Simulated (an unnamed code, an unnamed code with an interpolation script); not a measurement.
**From a coarse GW mesh to bands everywhere: PbI2 (P6_3mc)**

G0W0 gives levels on a mesh alone; what do the bands of PbI2 (P6_3mc) look like between the points?

Main program and level: unnamed code; LDA, Wannier functions and G0W0, plane waves, PAW.

This is a report of a sequence of runs, with most program output left out.

### 1. Set-up

It takes space group P6_3mc (No. 186, hexagonal). The conventional cell has a = 4.557 Å, b = 4.557 Å, c = 13.958 Å, α = 90.00°, β = 90.00°, γ = 120.00°. Nearest to Pb lie 6 I at 3.22 Å. I has 3 Pb at 3.22 Å nearest. Nearest to I lie 3 Pb at 3.22 Å. Farther neighbours and most contacts between anions are not listed.

Coordinates:

```cif
data_structure
_symmetry_space_group_name_H-M 'P6_3mc'
_symmetry_Int_Tables_number 186
_cell_length_a 4.5570
_cell_length_b 4.5570
_cell_length_c 13.9580
_cell_angle_alpha 90.000
_cell_angle_beta 90.000
_cell_angle_gamma 120.000
_cell_volume 251.02
loop_
_atom_site_label
_atom_site_type_symbol
_atom_site_symmetry_multiplicity
_atom_site_Wyckoff_symbol
_atom_site_fract_x
_atom_site_fract_y
_atom_site_fract_z
_atom_site_occupancy
Pb1 Pb 2 b 0.33333 0.66667 0.00000 1
I1 I 2 b 0.33333 0.66667 0.36700 1
I2 I 2 a 0.00000 0.00000 0.63300 1
```

The cell and positions come from the Crystallography Open Database and are kept as given unless a step says otherwise. This is not the form that PbI2 usually takes at ambient conditions. Spin-orbit coupling is left out unless a step names it.

### 2. LDA bands

The cheap functional maps the bands first; the places of the edges decide which points the dearer methods must see.

This step: DFT, LDA, plane waves, PAW; PAW set soft_1.

Contents of input.yaml:

```yaml
crystal:
  lattice:
    - [4.557, 0.0, 0.0]
    - [-2.2785, 3.946477765, 0.0]
    - [0.0, 0.0, 13.958]
  atoms:
    - { symbol: Pb, position: [0.3333333333, 0.6666666667, 0.0] }
    - { symbol: Pb, position: [0.6666666667, 0.3333333333, 0.5] }
    - { symbol: I, position: [0.3333333333, 0.6666666667, 0.367] }
    - { symbol: I, position: [0.6666666667, 0.3333333333, 0.867] }
    - { symbol: I, position: [0.0, 0.0, 0.633] }
    - { symbol: I, position: [0.0, 0.0, 0.133] }
kpoints:
  mp_grid: { grid: [6, 6, 2] }
  band_path:
    path:
      - [[0.0, 0.0, 0.0], [0.5, 0.0, 0.0], [0.33333333, 0.33333333, 0.0], [0.0, 0.0, 0.0], [0.0, 0.0, 0.5], [0.5, 0.0, 0.5], [0.33333333, 0.33333333, 0.5], [0.0, 0.0, 0.5]]
      - [[0.5, 0.0, 0.5], [0.5, 0.0, 0.0]]
      - [[0.33333333, 0.33333333, 0.5], [0.33333333, 0.33333333, 0.0]]
    npoints: 10
hamiltonian:
  xc: lda
  pseudopotentials: { kind: paw, paw: { folder: soft_1 }, xc_functional: pbe }
scf:
  occupations: { method: fermi_dirac, width: 0.02 }
  n_extra_bands: 133
output:
  eigenvalues: true
  forces: true
  stress: true
  fatbands: true
  write_density: true
  write_potential: true
  elf: true
  volumetric_format: npy
```

Started as:

```sh
$ dft run input.yaml --threads 3 --pin off --max-ram 92160MiB --backend cuda --events-out ev --progress --plain --runs-dir out --devices 1 --max-vram 13GiB
```

Elapsed: 19 s, on 1 × NVIDIA H100 80GB HBM3 (shared by 6 runs) with 3 threads of AMD EPYC 7R13 (Zen 3), shared host; peak memory 1.3 GiB.

This step gave:

```
pressure             : -1.156 GPa
filled bands         : 48
gap                  : 2.035 eV
valence top at       : Γ
conduction bottom at : Γ
least direct gap     : 2.035 eV
```

The gap is direct, at Γ.

Valence density in the ac plane at fractional y = 0.333, with atoms of Pb and I within 0.2 Å of it. It is the smooth field of the valence electrons, not physical close to the nuclei.

Values in e/Å³, 24 rows by 14 columns, each cell a mean:
```
 0  0  0  0  0  0  0  0  0  0  0  0  0  0
 0  0  0  0  0  0  0  0  1  1  1  1  0  0
 0  0  0  0  0  0  1  2  7 10  9  3  1  0
 0  0  0  0  0  0  1  2  7 11  9  3  1  0
 0  0  0  0  0  0  0  1  1  2  1  1  0  0
 0  0  0  0  0  0  0  0  0  0  0  0  0  0
 0  0  0  0  0  0  0  0  0  0  0  0  0  0
 0  0  0  0  0  0  0  0  0  0  0  0  0  0
 0  0  0  0  0  0  0  0  0  0  0  0  0  0
 0  0  0  0  0  0  0  0  0  0  0  0  0  0
 0  0  0  0  0  0  0  1  1  2  2  1  0  0
 0  0  0  0  0  0  1  2  5  7  6  3  1  0
 0  0  0  0  0  0  1  2  4  5  4  2  1  0
 0  0  0  0  0  0  0  0  1  1  1  0  0  0
 0  0  0  0  0  0  0  0  0  0  0  0  0  0
 0  0  0  0  0  0  0  0  0  0  0  0  0  0
 0  0  0  0  0  0  0  0  0  0  0  0  0  0
 0  0  0  0  0  0  0  0  0  0  0  0  0  0
 0  0  0  0  0  0  0  0  0  0  0  0  0  0
 0  0  0  0  0  0  0  0  0  0  0  0  0  0
 0  0  0  0  0  0  0  0  0  0  0  0  0  0
 0  0  0  0  0  0  0  0  0  0  0  0  0  0
 0  0  0  0  0  0  0  0  0  0  0  0  0  0
 0  0  0  0  0  0  0  0  0  0  0  0  0  0
```
Columns run along a (4.6 Å), rows up along c (14.0 Å). Atoms in or near the plane, at fractional coordinates: Pb at (0.67, 0.50), I at (0.67, 0.87).

Electrostatic potential energy in the ac plane at fractional y = 0.333, with atoms of Pb and I within 0.2 Å of it. With pseudopotentials it is smooth inside the atoms' cores, unlike the true potential.

Ten even steps from '_' (-34 eV) to '@' (11 eV), each cell a mean:
```
@@%%%%%%%%@@@@@@@@@@@@@@@@@@
@@@@@@@@@@@@%%**--::--++%%@@
@@@@@@@@@@%%++..::++==__==%%
@@@@@@@@@@%%++..--**==__==%%
@@@@@@@@@@@@%%**--::--++%%@@
@@@@@@@@@@@@@@@@@@@@@@@@@@@@
@@@@@@@@@@@@@@@@@@@@@@@@@@@@
@@@@@@@@@@@@@@@@@@@@@@@@@@@@
@@%%%%%%@@@@@@@@@@@@@@@@@@@@
@@@@@@@@@@@@@@%%%%%%%%%%@@@@
@@@@@@@@@@@@##++::..::==##%%
@@@@@@@@@@%%++__________--##
@@@@@@@@@@%%**..________==%%
@@@@@@@@@@@@%%##++====**%%@@
@@@@%%%%@@@@@@@@@@%%@@@@@@@@
@@@@%%%%@@@@@@@@@@@@@@@@@@@@
@@@@@@@@@@@@@@@@@@@@@@@@@@@@
@@@@@@@@@@@@@@@@@@@@@@@@@@@@
@@@@@@@@@@@@@@@@@@@@@@@@@@@@
@@@@@@@@@@@@@@@@@@@@@@@@@@@@
@@%%%%%%@@@@@@@@@@@@@@@@@@@@
@@%%%%%%@@@@@@@@@@@@@@@@@@@@
@@%%%%%%@@@@@@@@@@@@@@@@@@@@
%%%%%%%%%%@@@@@@@@@@@@@@@@@@
```
Columns run along a (4.6 Å; values clipped at the 3rd and 97th percentile), rows up along c (14.0 Å). Atoms in or near the plane, at fractional coordinates: Pb at (0.67, 0.50), I at (0.67, 0.87).

### 3. Wannier functions (I:5p Pb:6p) on 12×12×4

Localised functions give a small Hamiltonian that interpolates between mesh points at no cost.

This step: maximally localised Wannier functions, LDA, plane waves, PAW; PAW set soft_1.

input.yaml, the sections that differ from step 2:

```yaml
kpoints:
  mp_grid: { grid: [6, 6, 2] }
scf:
  occupations: { method: fixed }
  n_extra_bands: 133
output:
  wannier:
    kmesh: [12, 12, 4]
    projections: [{ species: I, l: p, shell: 5 }, { species: Pb, l: p, shell: 6 }]
    minimise: true
    write_hr: true
    seedname: w
    conv_tol: 1.0e-06
    max_iter: 20000
    stability_check: false
    disentanglement:
      window: [1.47, 11.09]
      frozen_window: [1.47, 8.09]
      conv_tol: 1.0e-08
# crystal, hamiltonian: as in step 2
```

The job ended after 60 s (1 × NVIDIA H100 80GB HBM3 (shared by 6 runs) with 3 threads; peak memory 3.3 GiB).

Numbers from this step:

```
gauge-invariant spread     : 53.29 Å²
diagonal spread            : 0.03771 Å²
off-diagonal spread        : 0.6261 Å²
total spread               : 53.96 Å²
least projectability       : 0.6426
localisation steps         : 44
disentanglement steps      : 77
r.m.s. interpolation error : 4.95e-5 eV
r.m.s. error near the gap  : 5.55e-5 eV
```

Near the gap the model misses directly solved bands by 0.1 meV r.m.s. and by 1 meV at most in the window tested. This tests the starting bands, not the corrections carried with them.

Wannier functions, by row:

```tsv
function	x (Å)	y (Å)	z (Å)	spread (Å²)	nearest atom	distance (Å)
1	0	2.631	5.068	2.533	I3	0.055
2	0	2.654	5.114	2.446	I3	0.025
3	0	2.608	5.114	2.446	I3	0.025
4	2.278	1.315	12.05	2.533	I4	0.055
5	2.278	1.292	12.09	2.446	I4	0.025
6	2.278	1.339	12.09	2.446	I4	0.025
7	0	0	8.88	2.505	I5	0.044
8	0	-0.028	8.846	2.445	I5	0.03
9	0	0.028	8.846	2.445	I5	0.03
10	0	0	1.901	2.505	I6	0.044
11	0	0.028	1.867	2.445	I6	0.03
12	0	-0.028	1.867	2.445	I6	0.03
13	0	2.631	0.015	3.98	Pb1	0.015
14	0	2.634	0.001	4.09	Pb1	0.003
15	0	2.628	0.001	4.089	Pb1	0.003
16	2.278	1.315	6.994	3.98	Pb2	0.015
17	2.278	1.312	6.98	4.09	Pb2	0.003
18	2.278	1.319	6.98	4.089	Pb2	0.003
```

Frozen up to 3.14 eV; above it the model need not follow the bands. The electronic bands at the labelled points (eV, zero at the valence-band top):

```tsv
point	band 45	band 46	band 47	band 48	band 49	band 50	band 51	band 52
Γ	-0.74	-0.74	-0.74	0.00	2.04	2.29	3.09	3.09
halfway	-0.76	-0.69	-0.50	-0.19	2.52	3.05	3.47	3.69
M	-1.05	-0.90	-0.77	-0.68	2.71	3.15	3.57	3.88
halfway	-0.96	-0.89	-0.48	-0.46	3.27	3.38	3.60	3.63
K	-1.38	-0.76	-0.27	-0.27	3.20	3.52	3.52	4.17
halfway	-1.04	-0.72	-0.44	-0.14	3.13	3.18	3.28	3.68
Γ	-0.74	-0.74	-0.74	0.00	2.04	2.29	3.09	3.09
halfway	-0.76	-0.76	-0.57	-0.08	2.07	2.25	3.11	3.11
A	-0.81	-0.81	-0.29	-0.29	2.16	2.16	3.14	3.14
halfway	-0.83	-0.83	-0.40	-0.40	2.83	2.83	3.58	3.58
L	-0.94	-0.94	-0.58	-0.58	2.86	2.86	3.80	3.80
halfway	-1.07	-1.07	-0.39	-0.39	3.25	3.25	3.75	3.75
H	-1.17	-1.17	-0.41	-0.41	3.61	3.61	3.67	3.67
halfway	-0.74	-0.74	-0.29	-0.29	3.05	3.05	3.51	3.51
A	-0.81	-0.81	-0.29	-0.29	2.16	2.16	3.14	3.14
jump to L	-0.94	-0.94	-0.58	-0.58	2.86	2.86	3.80	3.80
halfway	-1.08	-0.82	-0.80	-0.56	2.74	3.04	3.64	3.96
M	-1.05	-0.90	-0.77	-0.68	2.71	3.15	3.57	3.88
jump to H	-1.17	-1.17	-0.41	-0.41	3.61	3.61	3.67	3.67
halfway	-1.28	-0.88	-0.33	-0.33	3.34	3.56	3.56	4.02
K	-1.38	-0.76	-0.27	-0.27	3.20	3.52	3.52	4.17
```

The same for Kohn-Sham, solved directly:

```tsv
point	band 45	band 46	band 47	band 48	band 49	band 50	band 51	band 52
Γ	-0.74	-0.74	-0.74	0.00	2.04	2.29	3.09	3.09
M	-1.05	-0.90	-0.77	-0.68	2.71	3.15	3.57	3.87
K	-1.38	-0.76	-0.27	-0.27	3.20	3.52	3.52	4.17
Γ	-0.74	-0.74	-0.74	0.00	2.04	2.29	3.09	3.09
A	-0.81	-0.81	-0.29	-0.29	2.16	2.16	3.14	3.14
L	-0.94	-0.94	-0.58	-0.58	2.86	2.86	3.80	3.80
H	-1.17	-1.17	-0.41	-0.41	3.61	3.61	3.67	3.67
A	-0.81	-0.81	-0.29	-0.29	2.16	2.16	3.14	3.14
L	-0.94	-0.94	-0.58	-0.58	2.86	2.86	3.80	3.80
M	-1.05	-0.90	-0.77	-0.68	2.71	3.15	3.57	3.87
H	-1.17	-1.17	-0.41	-0.41	3.61	3.61	3.67	3.67
K	-1.38	-0.76	-0.27	-0.27	3.20	3.52	3.52	4.17
```

### 4. G0W0 at every point of the mesh: 6×6×2 mesh, 1047 empty bands, screening to 150 eV, PAW set soft_1 files

G0W0 replaces the xc potential by the self-energy, built once from these orbitals. Only a window of levels is corrected, while the sums run over the empty bands that the input names.

This step: G0W0 on LDA, plane waves, PAW; PAW set soft_1.

input.yaml, the sections that differ from step 3:

```yaml
scf:
  occupations: { method: fixed }
gw:
  n_empty_bands: 1047
  ecut_chi: 150.0
  qp_bands: [v12, c6]
  screening: { model: contour_deformation }
# crystal, kpoints, hamiltonian: as in step 3
# output: removed
```

Run time: 24 min. Hardware: 1 × NVIDIA H100 80GB HBM3 (shared by 6 runs) with 3 threads; peak memory 3.6 GiB.

Numbers from this step:

| Item | Value |
| --- | --- |
| bands summed | 1095 |
| RPA ε∞ on this mesh (eigenvalues) | 4.905, 6.603, 6.603 |
| plane waves in the screening matrix | 1065 |
| q-points in the mesh | 72 |
| G0W0 gap on the mesh | 3.110 eV |
| k of the valence top | 0, 0, 0 |
| k of the conduction bottom | 0, 0, 0 |
| starting gap on the mesh | 2.035 eV |
| Z at the valence top | 0.7636 |
| Z at the conduction bottom | 0.7955 |
| least direct G0W0 gap on the computed points | 3.110 eV |

The gap on the mesh goes from 2.04 eV to 3.11 eV, a correction of +1.07 eV. Between the two edge states, bare exchange in place of the xc potential would open the gap by 5.60 eV, and correlation takes back 4.52 eV.

### 5. Interpolating the corrections

A script adds the corrections, carried to the Wannier functions and back, to the LDA levels, along the path and on a 13×13×4 mesh.

| Quantity | Value |
| --- | --- |
| G0W0 gap over the zone | 3.11 eV |
| valence top at | Γ |
| conduction bottom at | Γ |
| starting gap over the zone | 2.035 eV |
| least direct G0W0 gap | 3.110 eV |
| G0W0 gap on the mesh | 3.110 eV |
| valence width, start | 3.335 eV |
| valence width, G0W0 | 3.346 eV |
| gap by a rigid shift | 3.110 eV |

Levels solved directly plus the interpolated quasiparticle correction. Limits: finite bands, cutoff and mesh; no spin-orbit coupling. Quasiparticle bands along the path, in eV, zero at the valence-band top of each set:

```tsv
point	band 45	band 46	band 47	band 48	band 49
Γ	-0.84	-0.84	-0.79	0.00	3.11
halfway	-0.85	-0.80	-0.56	-0.20	3.59
M	-1.11	-0.99	-0.88	-0.73	3.77
halfway	-1.07	-0.99	-0.54	-0.51	4.35
K	-1.49	-0.87	-0.31	-0.31	4.29
halfway	-1.15	-0.81	-0.49	-0.17	4.22
Γ	-0.84	-0.84	-0.79	0.00	3.11
halfway	-0.86	-0.86	-0.59	-0.08	3.14
A	-0.91	-0.91	-0.30	-0.30	3.21
halfway	-0.95	-0.95	-0.44	-0.44	3.91
L	-1.06	-1.06	-0.65	-0.65	3.92
halfway	-1.18	-1.18	-0.44	-0.44	4.34
H	-1.28	-1.28	-0.45	-0.45	4.72
halfway	-0.83	-0.83	-0.33	-0.33	4.14
A	-0.91	-0.91	-0.30	-0.30	3.21
jump to L	-1.06	-1.06	-0.65	-0.65	3.92
halfway	-1.21	-0.93	-0.87	-0.61	3.80
M	-1.11	-0.99	-0.88	-0.73	3.77
jump to H	-1.28	-1.28	-0.45	-0.45	4.72
halfway	-1.39	-0.99	-0.37	-0.37	4.43
K	-1.49	-0.87	-0.31	-0.31	4.29
```

The same for LDA:

```tsv
point	band 45	band 46	band 47	band 48	band 49
Γ	-0.74	-0.74	-0.74	0.00	2.04
M	-1.05	-0.90	-0.77	-0.68	2.71
K	-1.38	-0.76	-0.27	-0.27	3.20
Γ	-0.74	-0.74	-0.74	0.00	2.04
A	-0.81	-0.81	-0.29	-0.29	2.16
L	-0.94	-0.94	-0.58	-0.58	2.86
H	-1.17	-1.17	-0.41	-0.41	3.61
A	-0.81	-0.81	-0.29	-0.29	2.16
L	-0.94	-0.94	-0.58	-0.58	2.86
M	-1.05	-0.90	-0.77	-0.68	2.71
H	-1.17	-1.17	-0.41	-0.41	3.61
K	-1.38	-0.76	-0.27	-0.27	3.20
```

Minima of the lowest conduction band, from levels solved directly at the displaced points, plus the interpolated correction; masses are left empty at degenerate points, on flat bands and where the interpolated correction rules the curvature; G0W0 masses are rough. Conduction valleys, by row:

```tsv
point	k (reciprocal lattice)	valleys in the zone	G0W0 level above the valence top (eV)	LDA level above the valence top (eV)	G0W0 principal masses (m_e)	LDA principal masses (m_e)
Γ	0.000 0.000 0.000	1	3.11	2.035	0.235 0.235 1.612	0.224 0.224 1.214
-	0.220 0.000 -0.000	6	3.578	2.505	0.220 0.511 1.011	0.219 0.508 1.077
K	0.333 0.333 0.000	2	4.288	3.197	0.317 2.332 2.387	0.327 1.808 1.809
```

Second differences of levels solved directly at the displaced points, plus the interpolated correction, at the quasiparticle band edges; no spin-orbit coupling; left empty where the band is flat or the interpolated correction rules the curvature. Effective masses, by row:

```tsv
carrier	point	Cartesian direction	band	LDA mass (m_e)	G0W0 mass (m_e)
hole	Γ	100	48	1.078	1.063
hole	Γ	010	48	1.076	1.062
hole	Γ	001	48	0.582	0.595
hole	Γ	110	48	1.078	1.064
hole	Γ	111	48	0.839	0.842
electron	Γ	100	49	0.222	0.233
electron	Γ	010	49	0.222	0.234
electron	Γ	110	49	0.222	0.233
electron	Γ	111	49	0.305	0.327
```

The density of states has structure finer than the step of the table below, so its rows give means over 0.25 eV, whole bins alone (the curve runs from -4 to 4.2 eV). Peaks (eV: height): G0W0 -2.100: 9.40, -1.000: 11.7, -0.400: 7.64; LDA -2.100: 9.27, -0.900: 12.0, -0.400: 8.39, 3.600: 10.2.

Wannier model on a dense mesh, Gaussian width 0.15 eV. Limits: finite bands, cutoff and mesh; no spin-orbit coupling. Table of density of states by energy, zero at the valence-band top of each set; means over each step; values in states/eV/cell:

```tsv
energy (eV)	G0W0	LDA
-3.75	0.00292	0.00188
-3.50	0.436	0.330
-3.25	3.61	3.06
-3.00	5.57	5.35
-2.75	5.13	4.74
-2.50	6.99	6.17
-2.25	8.92	8.26
-2.00	8.14	8.64
-1.75	6.78	6.44
-1.50	9.01	7.85
-1.25	9.96	9.47
-1.00	10.9	11.1
-0.75	7.15	9.38
-0.50	7.09	7.65
-0.25	5.26	6.22
0.00	0.989	1.29
0.25	0.0194	0.0248
0.50	3.7e-5	4.1e-5
0.75	0	0
1.00	0	0
1.25	0	0
1.50	0	0
1.75	0	0.00257
2.00	0	0.0708
2.25	0	0.423
2.50	0	1.36
2.75	6.6e-4	3.20
3.00	0.0377	5.57
3.25	0.317	7.53
3.50	0.978	8.58
3.75	2.67	9.09
4.00	4.42	7.49
```

Corrections by starting level (eV, on the run's own energy scale, so only their differences matter):

```tsv
start	correction
-3.33	−0.61
-2.82	−0.65
-2.42	−0.66
-2.10	−0.69
-1.61	−0.68
-1.38	−0.72
-1.11	−0.69
-0.94	−0.72
-0.76	−0.71
-0.54	−0.65
-0.23	−0.63
2.04	+0.47
2.89	+0.46
3.22	+0.48
3.60	+0.51
3.88	+0.52
4.27	+0.54
```

### 6. LDA+SOC bands, for comparison

The many-body steps leave out spin-orbit coupling, so its effect is taken from a two-component run, with twice the bands.

This step: DFT, LDA with spin-orbit coupling, plane waves, PAW; PAW set soft_1.

Contents of input.yaml:

```yaml
crystal:
  lattice:
    - [4.557, 0.0, 0.0]
    - [-2.2785, 3.946477765, 0.0]
    - [0.0, 0.0, 13.958]
  atoms:
    - { symbol: Pb, position: [0.3333333333, 0.6666666667, 0.0] }
    - { symbol: Pb, position: [0.6666666667, 0.3333333333, 0.5] }
    - { symbol: I, position: [0.3333333333, 0.6666666667, 0.367] }
    - { symbol: I, position: [0.6666666667, 0.3333333333, 0.867] }
    - { symbol: I, position: [0.0, 0.0, 0.633] }
    - { symbol: I, position: [0.0, 0.0, 0.133] }
kpoints:
  mp_grid: { grid: [6, 6, 2] }
  band_path:
    path:
      - [[0.0, 0.0, 0.0], [0.5, 0.0, 0.0], [0.33333333, 0.33333333, 0.0], [0.0, 0.0, 0.0], [0.0, 0.0, 0.5], [0.5, 0.0, 0.5], [0.33333333, 0.33333333, 0.5], [0.0, 0.0, 0.5]]
      - [[0.5, 0.0, 0.5], [0.5, 0.0, 0.0]]
      - [[0.33333333, 0.33333333, 0.5], [0.33333333, 0.33333333, 0.0]]
    npoints: 10
hamiltonian:
  xc: lda
  pseudopotentials: { kind: paw_fr, paw: { folder: soft_1 }, xc_functional: pbe }
scf:
  occupations: { method: fermi_dirac, width: 0.02 }
  n_extra_bands: 12
magnetization:
  noncollinear: true
  spin_orbit: true
output:
  eigenvalues: true
  forces: true
  stress: true
```

It took 33 s on 1 × NVIDIA H100 80GB HBM3 (shared by 6 runs) with 3 threads; peak memory 2.7 GiB.

This step gave:

```
pressure             : -1.156 GPa
filled bands         : 96
gap                  : 1.272 eV
valence top at       : Γ
conduction bottom at : Γ
least direct gap     : 1.272 eV
```

The gap stands −0.76 eV against LDA.

### 7. Outcome

```yaml
lda_gap: 2.04 eV
g0w0_gap_over_the_zone: 3.11 eV, direct
least_direct_g0w0_gap_in_the_model: 3.11 eV
with_the_spin_orbit_change: 2.35 eV
gw_settings: 6×6×2 mesh, 1047 empty bands, screening to 150 eV, PAW set soft_1 files
known_limits: not at the basis limit; no spin-orbit coupling
```

The Wannier model follows the LDA bands to under 1 meV r.m.s. near the gap. The G0W0 gap over the zone is 3.11 eV, direct, from Γ to Γ; on the mesh alone it is 3.11 eV, nearly the same. The valence width in the model goes from 3.33 eV to 3.35 eV. At the band edge the lightest electron mass is 0.22 m_e at the start and 0.23 m_e in G0W0; the G0W0 masses rest on corrections from the 6×6×2 mesh alone and are rough. With a spin-orbit change this large the edge states differ, so these masses aren't the crystal's. LDA+SOC gives a gap of 1.27 eV on the same path, a spin-orbit change of −0.76 eV that would bring the G0W0 gap to 2.35 eV. Bands and cutoff are finite, so the gap is not at the basis limit. The miss can reach some tenths of an eV and take either sign; the mesh is an error of its own. Above the frozen window of the model the interpolated levels need not meet the computed ones, even at points of the mesh. Where an edge is built on 6p states of lead, bismuth or thallium, scalar-relativistic gaps usually stand too wide, by a few tenths to over one eV.

[Paths, hosts, dates, memory and timing lines, banners, echoed tables and standing remarks are left out of the program output.]

[Logs are printed without paths, hosts, clocks, repeated set-up lines and the standing remarks that a program may print on its own settings, such as how far it seeks lower states.]

[Runs of the session that timed out or met a known fault of the program may be left out.]

[Hosts, paths, dates, database ids (printed as entryN), source tags and the programs' standing remarks are cut or masked in the printed files.]
